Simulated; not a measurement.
## Charge state −1 of Zr_Be in BeH2 (Ibam)

How does the lattice of BeH2 (Ibam) respond to Zr_Be at charge −1, and which states lie at the filling edge? The model is a cell of 72 host atoms with 1 Be taken out and 1 Zr put in.

Main program and level: unnamed code; plane-wave PAW DFT, PBEsol; relaxation and single points of a defect supercell at fixed charge in a uniform background.

## Step 1: The structure

The cell holds 72 atoms: 23 Be, 1 Zr and 48 H. Cell: a = 11.554 Å, b = 8.530 Å, c = 9.624 Å, α = 78.8°, β = 46.4°, γ = 54.8°. It derives from BeH2 (space group Ibam). Nearest the centre at fractional (0.125, 0.625, 0.875): Zr5 at 0.00 Å, H33 at 1.44 Å, H37 at 1.44 Å, H65 at 1.44 Å, H28 at 1.44 Å, Be10 at 2.44 Å, Be20 at 2.44 Å, Be13 at 2.44 Å. The cell carries charge −1.

The host's dielectric constants go in as inputs: (3.63, 3.74, 3.59) for the electrons alone, (4.37, 5.16, 5.26) with the ions, computed on the host (DFPT, PBEsol).

The cell's shortest repeat is 8.0 Å.

The run is spin-polarised, with the moment locked to 1 μB.

## Step 2: Relaxing the atoms, PBEsol

Each atom starts 0.08 Å or so off its site in a random direction: a symmetric start keeps its symmetry, and would miss off-centre moves and Jahn–Teller distortions. Forces are taken at the zone centre alone. The cell holds 1 electron more than the neutral one, with a uniform background that keeps it neutral on the whole. The electron count is odd, so at least one spin is unpaired; this run locks the moment at 1 μB.

qm1_M1.relax/input.yaml reads:

```yaml
crystal:
  lattice:
    - [0.0, 8.75658327, 7.53734062]
    - [3.99293485, 0.0, 7.53734062]
    - [3.99293485, 8.75658327, 0.0]
  atoms:
    - { symbol: Be, position: [0.125, 0.625, 0.375] }
    - { symbol: Be, position: [0.375, 0.875, 0.625] }
    - { symbol: Be, position: [0.625, 0.125, 0.875] }
    - { symbol: Be, position: [0.875, 0.375, 0.125] }
    - { symbol: Zr, position: [0.125, 0.625, 0.875] }
    - { symbol: Be, position: [0.375, 0.875, 0.125] }
    - { symbol: Be, position: [0.625, 0.125, 0.375] }
    - { symbol: Be, position: [0.875, 0.375, 0.625] }
    - { symbol: Be, position: [0.02468749, 0.47531251, 0.64340648] }
    - { symbol: Be, position: [0.27468749, 0.72531251, 0.89340648] }
    - { symbol: Be, position: [0.52468749, 0.97531251, 0.14340648] }
    - { symbol: Be, position: [0.77468749, 0.22531251, 0.39340648] }
    - { symbol: Be, position: [0.14340648, 0.35659352, 0.02468749] }
    - { symbol: Be, position: [0.39340648, 0.60659352, 0.27468749] }
    - { symbol: Be, position: [0.64340648, 0.85659352, 0.52468749] }
    - { symbol: Be, position: [0.89340648, 0.10659352, 0.77468749] }
    - { symbol: Be, position: [0.10659352, 0.89340648, 0.22531251] }
    - { symbol: Be, position: [0.35659352, 0.14340648, 0.47531251] }
    - { symbol: Be, position: [0.60659352, 0.39340648, 0.72531251] }
    - { symbol: Be, position: [0.85659352, 0.64340648, 0.97531251] }
    - { symbol: Be, position: [0.22531251, 0.77468749, 0.60659352] }
    - { symbol: Be, position: [0.47531251, 0.02468749, 0.85659352] }
    - { symbol: Be, position: [0.72531251, 0.27468749, 0.10659352] }
    - { symbol: Be, position: [0.97531251, 0.52468749, 0.35659352] }
    - { symbol: H, position: [0.16188844, 0.99211204, 0.24855818] }
    - { symbol: H, position: [0.41188844, 0.24211204, 0.49855818] }
    - { symbol: H, position: [0.66188844, 0.49211204, 0.74855818] }
    - { symbol: H, position: [0.91188844, 0.74211204, 0.99855818] }
    - { symbol: H, position: [0.00788796, 0.83811156, 0.40255866] }
    - { symbol: H, position: [0.25788796, 0.08811156, 0.65255866] }
    - { symbol: H, position: [0.50788796, 0.33811156, 0.90255866] }
    - { symbol: H, position: [0.75788796, 0.58811156, 0.15255866] }
    - { symbol: H, position: [0.24855818, 0.59744134, 0.66188844] }
    - { symbol: H, position: [0.49855818, 0.84744134, 0.91188844] }
    - { symbol: H, position: [0.74855818, 0.09744134, 0.16188844] }
    - { symbol: H, position: [0.99855818, 0.34744134, 0.41188844] }
    - { symbol: H, position: [0.09744134, 0.74855818, 0.99211204] }
    - { symbol: H, position: [0.34744134, 0.99855818, 0.24211204] }
    - { symbol: H, position: [0.59744134, 0.24855818, 0.49211204] }
    - { symbol: H, position: [0.84744134, 0.49855818, 0.74211204] }
    - { symbol: H, position: [0.21955135, 0.78044865, 0.46069923] }
    - { symbol: H, position: [0.46955135, 0.03044865, 0.71069923] }
    - { symbol: H, position: [0.71955135, 0.28044865, 0.96069923] }
    - { symbol: H, position: [0.96955135, 0.53044865, 0.21069923] }
    - { symbol: H, position: [0.21069923, 0.28930077, 0.46955135] }
    - { symbol: H, position: [0.46069923, 0.53930077, 0.71955135] }
    - { symbol: H, position: [0.71069923, 0.78930077, 0.96955135] }
    - { symbol: H, position: [0.96069923, 0.03930077, 0.21955135] }
    - { symbol: H, position: [0.03044865, 0.46955135, 0.78930077] }
    - { symbol: H, position: [0.28044865, 0.71955135, 0.03930077] }
    - { symbol: H, position: [0.53044865, 0.96955135, 0.28930077] }
    - { symbol: H, position: [0.78044865, 0.21955135, 0.53930077] }
    - { symbol: H, position: [0.03930077, 0.96069923, 0.78044865] }
    - { symbol: H, position: [0.28930077, 0.21069923, 0.03044865] }
    - { symbol: H, position: [0.53930077, 0.46069923, 0.28044865] }
    - { symbol: H, position: [0.78930077, 0.71069923, 0.53044865] }
    - { symbol: H, position: [0.15255866, 0.50144182, 0.25788796] }
    - { symbol: H, position: [0.40255866, 0.75144182, 0.50788796] }
    - { symbol: H, position: [0.65255866, 0.00144182, 0.75788796] }
    - { symbol: H, position: [0.90255866, 0.25144182, 0.00788796] }
    - { symbol: H, position: [0.00144182, 0.65255866, 0.58811156] }
    - { symbol: H, position: [0.25144182, 0.90255866, 0.83811156] }
    - { symbol: H, position: [0.50144182, 0.15255866, 0.08811156] }
    - { symbol: H, position: [0.75144182, 0.40255866, 0.33811156] }
    - { symbol: H, position: [0.24211204, 0.41188844, 0.84744134] }
    - { symbol: H, position: [0.49211204, 0.66188844, 0.09744134] }
    - { symbol: H, position: [0.74211204, 0.91188844, 0.34744134] }
    - { symbol: H, position: [0.99211204, 0.16188844, 0.59744134] }
    - { symbol: H, position: [0.08811156, 0.25788796, 0.00144182] }
    - { symbol: H, position: [0.33811156, 0.50788796, 0.25144182] }
    - { symbol: H, position: [0.58811156, 0.75788796, 0.50144182] }
    - { symbol: H, position: [0.83811156, 0.00788796, 0.75144182] }
  host:
    repeats: [1, 1, 1]
    atoms:
      - { symbol: Be, position: [0.125, 0.625, 0.375] }
      - { symbol: Be, position: [0.375, 0.875, 0.625] }
      # ... 70 more atoms of the perfect host
total_charge: -1
basis:
  ecutwfc: 420
  xc_grid: 2
hamiltonian:
  xc: pbesol
  pseudopotentials: { kind: paw, paw: { folder: soft_1 }, xc_functional: pbe }
kpoints:
  mp_grid: { grid: [1, 1, 1] }
magnetization:
  spin_polarized: true
  initial_magnetization: 1
  spin_locking: { lock_magnetization: hard }
scf:
  occupations: { method: fixed }
  max_iter: 80
output:
  forces: true
  charged_corrections:
    epsilon: [3.63, 3.74, 3.59]
    static_epsilon: [4.37, 5.16, 5.26]
    defect_position: [0.125, 0.625, 0.875]
relax:
  f_tol: 0.02
  max_steps: 80
  random_displacement: { amplitude: 0.08, seed: 4194 }
checkpoint:
  write: "../qm1_M1.relax.run"
  compress: false
  write_wavefunctions: true
  write_every: 100000
```

Launch:

```console
$ dft run input.yaml --threads 4 --pin off --max-ram 15073MiB --backend cpu --events-out ev --progress --plain --runs-dir out
```

Numbers of over 12 decimals in the logs are rounded to 6 here.

The program printed:

```text
[... repeated set-up lines and file paths are left out, and long positions are rounded to six places ...]
Engine: dft, aarch64-unknown-linux-gnu
Pseudopotentials: kind: paw
Pseudopotential: Be, paw, valence charge 2, recommended cutoff 420 eV (normal), soft_1/Be.paw
Pseudopotential: Zr, paw, valence charge 12, recommended cutoff 420 eV (normal), soft_1/Zr.paw
Pseudopotential: H, paw, valence charge 1, recommended cutoff 420 eV (normal), soft_1/H.paw
Functional definition: PBEsol
  exchange = pbesol_x
  correlation = pbesol_c
Crystal: 72 atoms, lattice volume = 527.078 Å³
Basis set: ecut = 420 eV, 10297 PW (Γ), exchange–correlation on 160×120×144 points (8 copies of the dense FFT grid, shifted against one another)
Bands: 126, of which v1, the nominal top of the filled ones, is band 54 counted from 1 (53 counted from 0)
Symmetry: 1 space group operations
k-points: 1
Non-local potential: Be, projectors of the file, l = 0: 2, l = 1: 2, l = 2: 1
Non-local potential: Zr, projectors of the file, l = 0: 3, l = 1: 2, l = 2: 2, l = 3: 1
Non-local potential: H, projectors of the file, l = 0: 2, l = 1: 1
PAW form: soft (Blöchl's): semilocal exchange-correlation on the pseudo side does not see the compensation charge
PAW frozen core: Be, regenerated for the run's functional, and the local potential with it (the file was generated under x = pbe(κ = 0.804, μ = 0.219515), c = pbe(β = 0.066725))
PAW frozen core: Zr, regenerated for the run's functional, and the local potential with it (the file was generated under x = pbe(κ = 0.804, μ = 0.219515), c = pbe(β = 0.066725))
PAW one-centre angular grid: Be, 110 points (default); XC on 64 Gauss nodes
PAW one-centre angular grid: Zr, 590 points (default); XC on 64 Gauss nodes
PAW one-centre angular grid: H, 110 points (default); XC on 64 Gauss nodes
Initial density: superposition of atomic densities (chi_scale 0.1, normalization cell, long waves kept (reshape's long-wave potential 0.07 eV rms))
Starting moments: Σ|m| = 1 μB on 72 of 72 sites
Initial wavefunctions: pseudopotential atomic-orbital guess
Functional: x = pbesol(κ = 0.804, μ = 0.123457), c = pbesol(β = 0.046)
SCF iter   1: F=—  HF=-6959.661626 eV  |F-HF|=—  |Δ(HF+E_count)|=         —  Δρ=4.61e-2 (↑4.57e-2 ↓4.61e-2)  dr2=4.26e1  dr2_m=1.38e-1  M=1.000 μB ∫|m|=1.019 μB  β_m=0.30  ethr=3.10e-3  ⟨swp⟩=5.0  Hψ=904  notcnv=0  defer=138
preconditioner: auto → Resta (q_TF=auto, 2.092 Å⁻¹)  ε∞=2.7  [insulator: Δε(μ)=0.637 eV  Ē_g=12.441 eV  n_scr=78 (ndim 8)  ℏωp=16.1 eV  f_vac=0.000  ε∞_Penn≈2.7]
spin=Collinear: Resta preconditioning applied to the charge; magnetization (m = ρ↑ − ρ↓) channel mixes plain (no charge-response kernel on spin).
SCF iter   2: F=—  HF=-6951.993371 eV  |F-HF|=—  |Δ(HF+E_count)|=    7.67e0  Δρ=3.20e-2 (↑3.11e-2 ↓3.20e-2)  dr2=1.95e1  dr2_m=4.42e-2  M=1.000 μB ∫|m|=1.018 μB  β_m=0.61  ethr=3.10e-3  ⟨swp⟩=3.0  Hψ=384  notcnv=0  defer=138
SCF iter   3: F=—  HF=-6945.493221 eV  |F-HF|=—  |Δ(HF+E_count)|=    6.50e0  Δρ=5.58e-3 (↑5.58e-3 ↓4.47e-3)  dr2=1.16e0  dr2_m=8.94e-3  M=1.000 μB ∫|m|=1.083 μB  β_m=0.56  ethr=3.10e-3  ⟨swp⟩=2.0  Hψ=389  notcnv=0  defer=130
SCF iter   4: F=—  HF=-6945.318580 eV  |F-HF|=—  |Δ(HF+E_count)|=   1.75e-1  Δρ=2.04e-3 (↑2.04e-3 ↓1.99e-3)  dr2=1.43e-1  dr2_m=5.49e-4  M=1.000 μB ∫|m|=1.098 μB  β_m=0.76  ethr=1.09e-3  ⟨swp⟩=3.0  Hψ=239  notcnv=0  defer=141
SCF iter   5: F=—  HF=-6945.342566 eV  |F-HF|=—  |Δ(HF+E_count)|=   2.40e-2  Δρ=1.05e-3 (↑1.05e-3 ↓8.03e-4)  dr2=7.58e-2  dr2_m=3.77e-4  M=1.000 μB ∫|m|=1.110 μB  β_m=0.67  ethr=1.33e-4  ⟨swp⟩=3.0  Hψ=343  notcnv=0  defer=141
SCF iter   6: F=—  HF=-6945.335671 eV  |F-HF|=—  |Δ(HF+E_count)|=   6.90e-3  Δρ=6.14e-4 (↑6.14e-4 ↓4.66e-4)  dr2=2.56e-2  dr2_m=1.26e-4  M=1.000 μB ∫|m|=1.113 μB  β_m=0.83  ethr=7.08e-5  ⟨swp⟩=2.0  Hψ=128  notcnv=0  defer=141
SCF iter   7: F=—  HF=-6945.332559 eV  |F-HF|=—  |Δ(HF+E_count)|=   3.11e-3  Δρ=1.71e-4 (↑1.71e-4 ↓1.36e-4)  dr2=2.23e-3  dr2_m=9.31e-6  M=1.000 μB ∫|m|=1.114 μB  β_m=0.87  ethr=2.39e-5  ⟨swp⟩=3.0  Hψ=131  notcnv=0  defer=141
SCF iter   8: F=—  HF=-6945.332433 eV  |F-HF|=—  |Δ(HF+E_count)|=   1.26e-4  Δρ=2.37e-5 (↑2.37e-5 ↓2.35e-5)  dr2=3.30e-5  dr2_m=9.39e-8  M=1.000 μB ∫|m|=1.114 μB  β_m=0.79  ethr=2.08e-6  ⟨swp⟩=2.0  Hψ=257  notcnv=0  defer=141
SCF iter   9: F=-6945.332436 eV  HF=-6945.332436 eV  |F-HF|=4.42e-7  |Δ(HF+E_count)|=   3.10e-6  Δρ=6.37e-6 (↑6.19e-6 ↓6.37e-6)  dr2=1.05e-6  dr2_m=1.25e-8  M=1.000 μB ∫|m|=1.114 μB  ethr=9.35e-9  ⟨swp⟩=5.0  Hψ=549  notcnv=0
SCF 1 converged in 9 iterations: F = -6945.332436 eV  dr2 = 1.05e-6
  greatest PAW one-centre occupation: 0.998 electrons in one spin orbital (limit 2), on the Zr atom at site 4 (counted from 0), in its partial waves of l = 0
relax step   1: F+E_penalty+E_count = -6945.33243562 eV  Δ(F+E_penalty+E_count) = +0.000e0 eV  max|allowed force component| = 8.085e0 eV/Å  Δτ_max = 0.0000 Å  (9 SCF iters, dr2 threshold 1.00e-5 eV, accepted)
[... the SCF cycles and remarks between the steps are left out from here to the last step ...]
relax step   2: F+E_penalty+E_count = -6951.00601271 eV  Δ(F+E_penalty+E_count) = -5.674e0 eV  max|allowed force component| = 3.133e0 eV/Å  Δτ_max = 0.1968 Å  (6 SCF iters, dr2 threshold 1.00e-4 eV, accepted)
relax step   3: F+E_penalty+E_count = -6953.65006789 eV  Δ(F+E_penalty+E_count) = -2.644e0 eV  max|allowed force component| = 6.769e-1 eV/Å  Δτ_max = 0.1968 Å  (7 SCF iters, dr2 threshold 1.00e-4 eV, accepted)
relax step   4: F+E_penalty+E_count = -6954.22026127 eV  Δ(F+E_penalty+E_count) = -5.702e-1 eV  max|allowed force component| = 1.942e-1 eV/Å  Δτ_max = 0.1858 Å  (7 SCF iters, dr2 threshold 2.86e-5 eV, accepted)
relax step   5: F+E_penalty+E_count = -6954.26535234 eV  Δ(F+E_penalty+E_count) = -4.509e-2 eV  max|allowed force component| = 1.068e-1 eV/Å  Δτ_max = 0.2000 Å  (7 SCF iters, dr2 threshold 2.36e-6 eV, accepted)
relax step   6: F+E_penalty+E_count = -6954.30218041 eV  Δ(F+E_penalty+E_count) = -3.683e-2 eV  max|allowed force component| = 4.507e-2 eV/Å  Δτ_max = 0.0843 Å  (7 SCF iters, dr2 threshold 9.39e-7 eV, accepted)
SCF iter   1: F=—  HF=-6954.306131 eV  |F-HF|=—  |Δ(HF+E_count)|=         —  Δρ=7.21e-4 (↑6.95e-4 ↓7.21e-4)  dr2=6.74e-3  dr2_m=2.00e-5  M=1.000 μB ∫|m|=1.141 μB  β_m=0.30  ethr=6.49e-5  ⟨swp⟩=5.0  Hψ=460  notcnv=0  defer=141
SCF iter   2: F=—  HF=-6954.305273 eV  |F-HF|=—  |Δ(HF+E_count)|=   8.59e-4  Δρ=5.11e-4 (↑4.91e-4 ↓5.11e-4)  dr2=3.29e-3  dr2_m=1.05e-5  M=1.000 μB ∫|m|=1.141 μB  β_m=0.65  ethr=6.30e-6  ⟨swp⟩=1.0  Hψ=268  notcnv=0  defer=137
SCF iter   3: F=—  HF=-6954.304506 eV  |F-HF|=—  |Δ(HF+E_count)|=   7.67e-4  Δρ=3.44e-5 (↑3.44e-5 ↓2.88e-5)  dr2=5.26e-5  dr2_m=3.34e-7  M=1.000 μB ∫|m|=1.141 μB  β_m=0.62  ethr=3.07e-6  ⟨swp⟩=2.5  Hψ=209  notcnv=0  defer=135
SCF iter   4: F=—  HF=-6954.304557 eV  |F-HF|=—  |Δ(HF+E_count)|=   5.10e-5  Δρ=1.49e-5 (↑1.49e-5 ↓1.25e-5)  dr2=7.74e-6  dr2_m=8.32e-8  M=1.000 μB ∫|m|=1.141 μB  β_m=0.61  ethr=4.91e-8  ⟨swp⟩=2.0  Hψ=222  notcnv=0  defer=135
SCF iter   5: F=—  HF=-6954.304556 eV  |F-HF|=—  |Δ(HF+E_count)|=   6.71e-7  Δρ=5.15e-6 (↑5.15e-6 ↓4.88e-6)  dr2=6.48e-7  dr2_m=1.14e-8  M=1.000 μB ∫|m|=1.141 μB  β_m=0.75  ethr=7.24e-9  ⟨swp⟩=2.0  Hψ=156  notcnv=0  defer=135
iter 6 did not close the SCF: its close was put off for a magnetic moment that had not settled (scf_convergence_deferred on its scf_iter line)
SCF iter   6: F=-6954.304556 eV  HF=-6954.304556 eV  |F-HF|=3.24e-9  |Δ(HF+E_count)|=   1.82e-7  Δρ=1.34e-6 (↑1.34e-6 ↓1.20e-6)  dr2=5.11e-8  dr2_m=8.83e-10  M=1.000 μB ∫|m|=1.141 μB  β_m=0.80  ethr=9.35e-11  ⟨swp⟩=4.0  Hψ=477  notcnv=0
SCF iter   7: F=-6954.304557 eV  HF=-6954.304557 eV  |F-HF|=6.63e-10  |Δ(HF+E_count)|=   1.88e-8  Δρ=2.74e-7 (↑2.73e-7 ↓2.74e-7)  dr2=2.48e-9  dr2_m=3.24e-11  M=1.000 μB ∫|m|=1.141 μB  ethr=4.77e-11  ⟨swp⟩=2.0  Hψ=483  notcnv=0
SCF 7 converged in 7 iterations: F = -6954.304557 eV  dr2 = 2.48e-9
relax step   7: F+E_penalty+E_count = -6954.30455651 eV  Δ(F+E_penalty+E_count) = -2.376e-3 eV  max|allowed force component| = 1.225e-2 eV/Å  Δτ_max = 0.0227 Å  (7 SCF iters, accepted)
NSCF: frozen V_eff on 1 k-points
the band table was solved once a step of the walk had ended and its energy, with any forces and stress, was formed, with the checks that follow a solve (1704 applications of the Hamiltonian). They found nothing against the state; [...]
SCF converged after 7 iterations
Stability checked in part: among states of this total moment the steps that led to this state did not find it unstable. No probe was made; neither looks for a lower state of another moment (fixed_total_moment; see scf.lower_state_search)
Magnetization: 1.0000 μB (54.0000 up, 53.0000 down)
Absolute magnetization: 1.1431 μB (∫|ρ↑−ρ↓|, with the PAW one-centre terms)
Spin contamination: 0.0043 ħ² per cell (⟨S²⟩ above its minimum at these occupations)
Per-site moments (μB) at R_I (Å): [(0.000630904, 0.588860), (0.00123615, 0.592175), (0.000631917, 0.588895), [... 69 left out ...]
Free energy (F): -6954.304557 eV
Harris-Foulkes:  -6954.304557 eV  (|F-HF|=6.63e-10)
Internal energy: -6954.304557 eV  (E = F + TS)
E sigma→0 (E₀):  -6954.304557 eV
Fermi energy:    3.524913 (↑ 3.524913, ↓ 3.181046) eV
--- Per-component energies (eV) ---
  E_band       = -496.237264
  E_kinetic    = 1455.108654
  E_local      = -2199.641610  (includes V_loc(G=0)·N_el)
  E_nonlocal   = 197.365448
  E_hartree    = 713.076738
  E_xc         = -1039.750132
  E_vxc        = -1206.980706  (∫ρ·V_xc dr)
  E_paw        = -4242.572325  (= ΣΔE_a)
  E_vpaw       = -168.192942  (= ΣTr[D̂ρ^β])
  E_aug_tail   = -0.049521  (compensation charges beyond the density's cutoff)
  E_ewald      = -1838.226749
  E_core_change = 0.384941  (= ΣΔE_core)
  E_smearing   = -0.000000  (= −TS)
  E_closure    = -0.000000  (closes the sum)
  E_deformation_potential = -9.806749  (in the stress; not in F)
  Σ components = -6954.304557   (vs F -6954.304557, Δ=0.00e0)
--- Forces (eV/Å), atoms counted from 1 ---
  atom   1  Be    -0.00146636    -0.00020462     0.00180184
  atom   2  Be    -0.00277247     0.00051188    -0.00606846
  [... 2 atoms left out ...]
  atom   5  Zr     0.00428957     0.00286078    -0.01225095
  [... 4 atoms left out ...]
  atom  10  Be     0.00497507    -0.00452956    -0.00284204
  [... 2 atoms left out ...]
  atom  13  Be    -0.00903144    -0.00128492     0.00262150
  [... 6 atoms left out ...]
  atom  20  Be     0.00868893     0.00326630     0.00224676
  atom  21  Be    -0.00554161     0.00821439     0.00153948
  [... 6 atoms left out ...]
  atom  28  H      0.00529362    -0.00606204     0.00304198
  [... 4 atoms left out ...]
  atom  33  H     -0.00265018    -0.00394887    -0.00188052
  [... 3 atoms left out ...]
  atom  37  H      0.00196467     0.00451278     0.00141389
  [... 8 atoms left out ...]
  atom  46  H      0.00014914     0.00137184     0.00193243
  [... 18 atoms left out ...]
  atom  65  H     -0.00405942     0.00083660     0.00340007
  [... 7 atoms left out ...]
  max |Σ_I F_I| component: 6.46e-6 eV/Å
--- Charged-cell corrections in eV (Makov–Payne, q = -1.000 e, ε = [4.370, 5.160, 5.260]) ---
  F (periodic)     = -6954.304557  (uncorrected; the corrections below are reported, never added to it)
  E_corr1          = +0.519482  (monopole, q²α_M/2ε̄L, of the cell on which ε is isotropic)
  F Makov-Payne    = -6953.785075  (F + E_corr1; no measured alignment; for a localised charge, not one spread in a band: unchecked)
  no potential alignment in this run, which stands beside a crystal: run the host's input off dft write-host-input, and read the two finished runs by dft place-levels (neither reads a slab, a wire or a sheet, whose cell leaves a vacuum)
--- Band table (eV) ---
  k-point 0 ↑: bands = ["-45.2089", "-23.5879", "-23.4512", "-23.2777", [... 118 left out ...] "12.7863", "12.9378", "13.0158", "13.2957"]
  k-point 0 ↓: bands = ["-44.9219", "-23.1141", "-23.0957", "-23.0695", [... 118 left out ...] "12.8290", "12.9692", "13.0474", "13.3480"]
--- Relaxed structure (7 steps of the walk, 7 accepted, 0 SCFs on fresh bases) ---
  F+E_penalty+E_count = -6954.30455651 eV   max|allowed force component| = 1.225e-2 eV/Å
  atoms:
    - { symbol: Be, position: [0.126082, 0.625583, 0.373567] }
    - { symbol: Be, position: [0.380017, 0.882283, 0.619365] }
    [... 2 atoms left out ...]
    - { symbol: Zr, position: [0.127741, 0.623304, 0.875206] }
    [... 4 atoms left out ...]
    - { symbol: Be, position: [0.269640, 0.753592, 0.897542] }
    [... 2 atoms left out ...]
    - { symbol: Be, position: [0.148218, 0.329698, 0.019290] }
    [... 6 atoms left out ...]
    - { symbol: Be, position: [0.833653, 0.644834, 0.998493] }
    - { symbol: Be, position: [0.250141, 0.772734, 0.581601] }
    [... 6 atoms left out ...]
    - { symbol: H, position: [0.838909, 0.782548, 1.051965] }
    [... 4 atoms left out ...]
    - { symbol: H, position: [0.303900, 0.576211, 0.586441] }
    [... 3 atoms left out ...]
    - { symbol: H, position: [0.074900, 0.800827, 1.039849] }
    [... 8 atoms left out ...]
    - { symbol: H, position: [0.422148, 0.546706, 0.750597] }
    [... 18 atoms left out ...]
    - { symbol: H, position: [0.291837, 0.334463, 0.825078] }
    [... 7 atoms left out ...]
```

Wall time 29 s (4 threads of Arm Neoverse V1, shared host); peak memory 0.85 GiB; 1.9 min of CPU time.

Step by step:

| step | energy less that of the first step (eV) | largest force component (eV/Å) |
| --- | --- | --- |
| 1 | 0.0000 | 8.0847 |
| 2 | -5.6736 | 3.1325 |
| 3 | -8.3176 | 0.6768 |
| 4 | -8.8878 | 0.1942 |
| 5 | -8.9329 | 0.1068 |
| 6 | -8.9697 | 0.0451 |
| 7 | -8.9721 | 0.0123 |

The atoms that moved most (Å, from the sites as typed, ahead of the random displacement, the mean shift of all atoms taken out):

| atom | dx | dy | dz | length |
| --- | --- | --- | --- | --- |
| H65 | -0.397 | 0.241 | -0.212 | 0.510 |
| H37 | 0.401 | 0.222 | 0.221 | 0.509 |
| H33 | -0.384 | -0.174 | 0.254 | 0.492 |
| H28 | 0.377 | -0.170 | -0.249 | 0.482 |
| H58 | 0.037 | -0.179 | 0.293 | 0.345 |
| H32 | -0.037 | -0.174 | -0.287 | 0.338 |
| H62 | 0.006 | 0.138 | 0.278 | 0.310 |
| H69 | -0.004 | 0.138 | -0.275 | 0.308 |

The largest force component ends at 0.0123 eV/Å, within the tolerance of 0.02 eV/Å. The energy fell by 8.97 eV, counted from the randomly displaced start.

Neighbours of Zr5 at the end:

| atom | distance (Å) |
| --- | --- |
| H37 | 1.926 |
| H65 | 1.927 |
| H33 | 1.928 |
| H28 | 1.928 |
| H46 | 2.356 |
| H44 | 2.368 |
| H53 | 2.410 |
| H49 | 2.417 |

(Continued in part 2 of 3.)

[Logs are printed without paths, hosts, clocks, repeated set-up lines and the standing remarks that a program may print on its own settings, such as how far it seeks lower states.]

[Hosts, paths, dates, database ids (printed as entryN), source tags and the programs' standing remarks are cut or masked in the printed files.]

[A defect's name tells the site on which it was built; relaxed atoms can leave that site.]

[For some hosts the program warned that the k-mesh of the response run may be too coarse for force constants and the static dielectric constant; such warnings are not shown here.]
